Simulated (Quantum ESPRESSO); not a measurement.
# Magnetic state of CrAgS2 from several starts

A self-consistent run ends on one state, which hangs on the start. Several orders of CrAgS2 are started in Quantum ESPRESSO and their energies compared.

Program: Quantum ESPRESSO 7.5. Level of theory: LDA; plane waves with GBRV 1.5 LDA potentials, no spin-orbit coupling. Results are calculated unless marked as measured.

The database entry behind the starting cell differs from later determinations by our own check (c about 0.3 % short), so it need not match the best structure at ambient conditions.

## 1. Set-up

Symmetry: R3m, No. 160, trigonal system. Conventional cell: a = 3.497 Å, b = 3.497 Å, c = 20.481 Å, α = 90.00°, β = 90.00°, γ = 120.00°. Cr has 6 S at 2.39 to 2.45 Å nearest. Nearest to Ag lie 4 S at 2.36 to 2.71 Å. Nearest to S lie 1 Ag at 2.36 Å and 3 Cr at 2.39 Å. S has 3 Cr at 2.45 Å and 3 Ag at 2.71 Å nearest. Farther neighbours and most contacts between anions are not listed.

The cell comes from the Crystallography Open Database.

## 2. Start 1: ferro +

The signs are those of the starting moments on the seeded atoms, the atoms that are given a moment.

pw.in reads:

```
&CONTROL
  calculation = 'scf'
  prefix = 'pwscf'
  outdir = './tmp'
  pseudo_dir = './pseudo'
  disk_io = 'nowf'
/
&SYSTEM
  ibrav = 0
  celldm(1) = 8
  nat = 4
  ntyp = 3
  ecutwfc = 40
  ecutrho = 280
  nbnd = 33
  occupations = 'smearing'
  smearing = 'fd'
  degauss = 0.00367493
  nspin = 2
  starting_magnetization(1) = 0.2143
  starting_magnetization(2) = 0
  starting_magnetization(3) = 0
/
&ELECTRONS
  conv_thr = 8d-09
  electron_maxstep = 150
  mixing_beta = 0.3
/
ATOMIC_SPECIES
Cr     51.9961 cr_lda_v1.5.uspp.F.UPF
Ag    107.8682 ag_lda_v1.4.uspp.F.UPF
S      32.0600 s_lda_v1.4.uspp.F.UPF
CELL_PARAMETERS alat
   0.4130705092666    0.2384863697119    1.6126450316025
  -0.4130705092666    0.2384863697119    1.6126450316025
   0.0000000000000   -0.4769727394473    1.6126450316025
ATOMIC_POSITIONS crystal
Cr      0.0000000000    0.0000000000    0.0000000000
Ag      0.1560000000    0.1560000000    0.1560000000
S       0.2713000000    0.2713000000    0.2713000000
S       0.7341000000    0.7341000000    0.7341000000
K_POINTS automatic
6 6 6 0 0 0
```

The run is started by

```console
OMP_NUM_THREADS=1 mpirun -n 4 pw.x -nk 4 -in pw.in > pw.out
```

The log of the run:

```text
Program PWSCF v.7.5 starts

     Message from routine setup:
     using ibrav=0 with symmetry is DISCOURAGED, use correct ibrav instead

     K-points division:     npool     =       4
     Subspace diagonalization in iterative solution of the eigenvalue problem:

     G-vector sticks info
     --------------------
     sticks:   dense  smooth     PW     G-vecs:    dense   smooth      PW
     Sum        1917    1101    361                38649    16617    3167

     Using Slab Decomposition

     bravais-lattice index     =            0
     lattice parameter (alat)  =       8.0000  a.u.
     unit-cell volume          =     488.0314 (a.u.)^3
     number of atoms/cell      =            4
     number of atomic types    =            3
     number of electrons       =        45.00
     number of Kohn-Sham states=           33
     kinetic-energy cutoff     =      40.0000  Ry
     charge density cutoff     =     280.0000  Ry
     scf convergence threshold =      8.0E-09
     mixing beta               =       0.3000
     number of iterations used =            8  plain     mixing
     Exchange-correlation=  SLA  PZ   NOGX NOGC
                           (   1   1   0   0   0   0   0)

     celldm(1)=   8.000000  celldm(2)=   0.000000  celldm(3)=   0.000000
     celldm(4)=   0.000000  celldm(5)=   0.000000  celldm(6)=   0.000000

     crystal axes: (cart. coord. in units of alat)
               a(1) = (   0.413071   0.238486   1.612645 )
               a(2) = (  -0.413071   0.238486   1.612645 )
               a(3) = (   0.000000  -0.476973   1.612645 )

     reciprocal axes: (cart. coord. in units 2 pi/alat)
               b(1) = (  1.210447  0.698852  0.206700 )
               b(2) = ( -1.210447  0.698852  0.206700 )
               b(3) = (  0.000000 -1.397704  0.206700 )

     PseudoPot. # 1 for Cr read from file:
     cr_lda_v1.5.uspp.F.UPF
     Pseudo is Ultrasoft + core correction, Zval = 14.0
     Generated by new atomic code, or converted to UPF format
     Using radial grid of  857 points,  6 beta functions with:
                l(1) =   0
                l(2) =   0
                l(3) =   1
                l(4) =   1
                l(5) =   2
                l(6) =   2
     Q(r) pseudized with  8 coefficients,  rinner =    0.950   0.950   0.950
                                                       0.950   0.950

     PseudoPot. # 2 for Ag read from file:
     ag_lda_v1.4.uspp.F.UPF
     Pseudo is Ultrasoft + core correction, Zval = 19.0
     Generated by new atomic code, or converted to UPF format
     Using radial grid of  887 points,  6 beta functions with:
                l(1) =   0
                l(2) =   0
                l(3) =   1
                l(4) =   1
                l(5) =   2
                l(6) =   2
     Q(r) pseudized with  6 coefficients,  rinner =    1.300   1.300   1.300
                                                       1.300   1.300

     PseudoPot. # 3 for S  read from file:
     s_lda_v1.4.uspp.F.UPF
     Pseudo is Ultrasoft + core correction, Zval =  6.0
     Generated by new atomic code, or converted to UPF format
     Using radial grid of  907 points,  6 beta functions with:
                l(1) =   0
                l(2) =   0
                l(3) =   1
                l(4) =   1
                l(5) =   2
                l(6) =   2
     Q(r) pseudized with  8 coefficients,  rinner =    1.300   1.300   1.300
                                                       1.300   1.300

     atomic species   valence    mass     pseudopotential
     Cr               14.00    51.99610     Cr( 1.00)
     Ag               19.00   107.86820     Ag( 1.00)
     S                 6.00    32.06000     S ( 1.00)

     Starting magnetic structure
     atomic species   magnetization
     Cr              0.214
     Ag              0.000
     S               0.000

      6 Sym. Ops. (no inversion) found

   Cartesian axes

     site n.     atom                  positions (alat units)
         1        Cr     tau(   1) = (   0.0000000   0.0000000   0.0000000  )
         2        Ag     tau(   2) = (  -0.0000000  -0.0000000   0.7547179  )
         3        S      tau(   3) = (   0.0000000  -0.0000000   1.3125318  )
         4        S      tau(   4) = (   0.0000000  -0.0000000   3.5515282  )

     number of k points=    32  Fermi-Dirac smearing, width (Ry)=  0.0037
                       cart. coord. in units 2pi/alat
        k(    1) = (   0.0000000   0.0000000   0.0000000), wk =   0.0046296
        k(    2) = (   0.0000000  -0.2329507   0.0344500), wk =   0.0277778
        k(    3) = (   0.0000000  -0.4659013   0.0688999), wk =   0.0277778
        k(    4) = (   0.0000000   0.6988520  -0.1033499), wk =   0.0138889
        k(    5) = (  -0.2017412  -0.1164753   0.0688999), wk =   0.0277778
        [... 27 further k-points ...]

     Dense  grid:    38649 G-vectors     FFT dimensions: (  72,  72,  72)

     Smooth grid:    16617 G-vectors     FFT dimensions: (  60,  60,  60)

     Check: negative core charge=   -0.000003
     Generating pointlists ...
     new r_m :   0.2325 (alat units)  1.8597 (a.u.) for type    1
     new r_m :   0.2301 (alat units)  1.8408 (a.u.) for type    2
     new r_m :   0.2301 (alat units)  1.8408 (a.u.) for type    3

     Initial potential from superposition of free atoms

     starting charge      43.4999, renormalised to      45.0000

     negative rho (up, down):  3.959E-04 2.519E-04
     Starting wfcs are   31 randomized atomic wfcs +    2 random wfcs

     Self-consistent Calculation

     iteration #  1     ecut=    40.00 Ry     beta= 0.30
     Davidson diagonalization with overlap
     ethr =  1.00E-02,  avg # of iterations =  5.6

     negative rho (up, down):  1.061E-05 4.496E-06

     total energy              =    -492.44583817 Ry
     estimated scf accuracy    <      60.65988161 Ry

     total magnetization       =     0.34 Bohr mag/cell
     absolute magnetization    =     0.73 Bohr mag/cell

     iteration #  2     ecut=    40.00 Ry     beta= 0.30
     Davidson diagonalization with overlap
     ethr =  1.00E-02,  avg # of iterations =  4.6

     negative rho (up, down):  6.794E-05 6.137E-05

     total energy              =    -516.51351354 Ry
     estimated scf accuracy    <     107.61530651 Ry

     total magnetization       =     0.03 Bohr mag/cell
     absolute magnetization    =     0.11 Bohr mag/cell

     iteration #  3     ecut=    40.00 Ry     beta= 0.30
     Davidson diagonalization with overlap
     ethr =  1.00E-02,  avg # of iterations =  4.4

     negative rho (up, down):  1.114E-04 1.054E-04

     total energy              =    -520.12334541 Ry
     estimated scf accuracy    <      20.60760949 Ry

     total magnetization       =     0.04 Bohr mag/cell
     absolute magnetization    =     0.12 Bohr mag/cell

     [... further iterations left out ...]

     iteration # 16     ecut=    40.00 Ry     beta= 0.30
     Davidson diagonalization with overlap
     ethr =  4.35E-08,  avg # of iterations =  2.2

     negative rho (up, down):  0.000E+00 2.828E-03

     total energy              =    -519.48522167 Ry
     estimated scf accuracy    <       0.00000020 Ry

     total magnetization       =     3.00 Bohr mag/cell
     absolute magnetization    =     3.22 Bohr mag/cell

     iteration # 17     ecut=    40.00 Ry     beta= 0.30
     Davidson diagonalization with overlap
     ethr =  4.48E-10,  avg # of iterations =  5.9

     negative rho (up, down):  0.000E+00 2.827E-03

     total energy              =    -519.48522199 Ry
     estimated scf accuracy    <       0.00000005 Ry

     total magnetization       =     3.00 Bohr mag/cell
     absolute magnetization    =     3.22 Bohr mag/cell

     iteration # 18     ecut=    40.00 Ry     beta= 0.30
     Davidson diagonalization with overlap
     ethr =  1.18E-10,  avg # of iterations =  2.0

     negative rho (up, down):  0.000E+00 2.827E-03

     total energy              =    -519.48522200 Ry
     estimated scf accuracy    <       0.00000003 Ry

     total magnetization       =     3.00 Bohr mag/cell
     absolute magnetization    =     3.22 Bohr mag/cell

     iteration # 19     ecut=    40.00 Ry     beta= 0.30
     Davidson diagonalization with overlap
     ethr =  5.88E-11,  avg # of iterations =  1.9

     negative rho (up, down):  0.000E+00 2.827E-03

     Magnetic moment per site  (integrated on atomic sphere of radius R)
     atom   1 (R=0.232)  charge= 11.8724  magn=  2.6476
     atom   2 (R=0.230)  charge= 16.3907  magn=  0.0103
     atom   3 (R=0.230)  charge=  3.9979  magn= -0.0521
     atom   4 (R=0.230)  charge=  3.9703  magn= -0.0142

     End of self-consistent calculation

     [... lines left out ...]
     the Fermi energy is    10.2874 ev

!    total energy              =    -519.48522201 Ry
     estimated scf accuracy    <          4.4E-10 Ry
     smearing contrib. (-TS)   =      -0.00004250 Ry
     internal energy E=F+TS    =    -519.48517951 Ry

     The total energy is F=E-TS. E is the sum of the following terms:
     one-electron contribution =    -284.42013558 Ry
     hartree contribution      =     158.34146470 Ry
     xc contribution           =     -67.68711898 Ry
     ewald contribution        =    -325.71938966 Ry

     total magnetization       =     3.00 Bohr mag/cell
     absolute magnetization    =     3.22 Bohr mag/cell

     convergence has been achieved in  19 iterations

=------------------------------------------------------------------------------=
   JOB DONE.
=------------------------------------------------------------------------------=
```

The job ended after 93 s (4 MPI ranks of Arm Neoverse V2, shared host; peak memory 0.57 GiB).

Spin moment in the atom's sphere by atom:

| atom | spin moment in the atom's sphere (μB) |
| --- | --- |
| Cr1 | 2.65 |
| Ag2 | 0.01 |
| S3 | -0.05 |
| S4 | -0.01 |

This step gave:

```
smearing term TS       : 5.78e-4 eV
magnetization          : 2.998 μB
absolute magnetization : 3.223 μB
final state            : ferromagnetic
```

(Continued in part 2 of 2.)

[Logs and program files are shortened in this print: banners, set-up blocks, solver, clock and traceback lines can be left out without a mark of their own.]

[Logs are printed without paths, hosts, clocks, repeated set-up lines and the standing remarks that a program may print on its own settings, such as how far it seeks lower states.]

[Hosts, paths, dates, database ids (printed as entryN), source tags and the programs' standing remarks are cut or masked in the printed files.]

[Where a cell is said to come from a database of computed structures, the database is the Materials Project.]
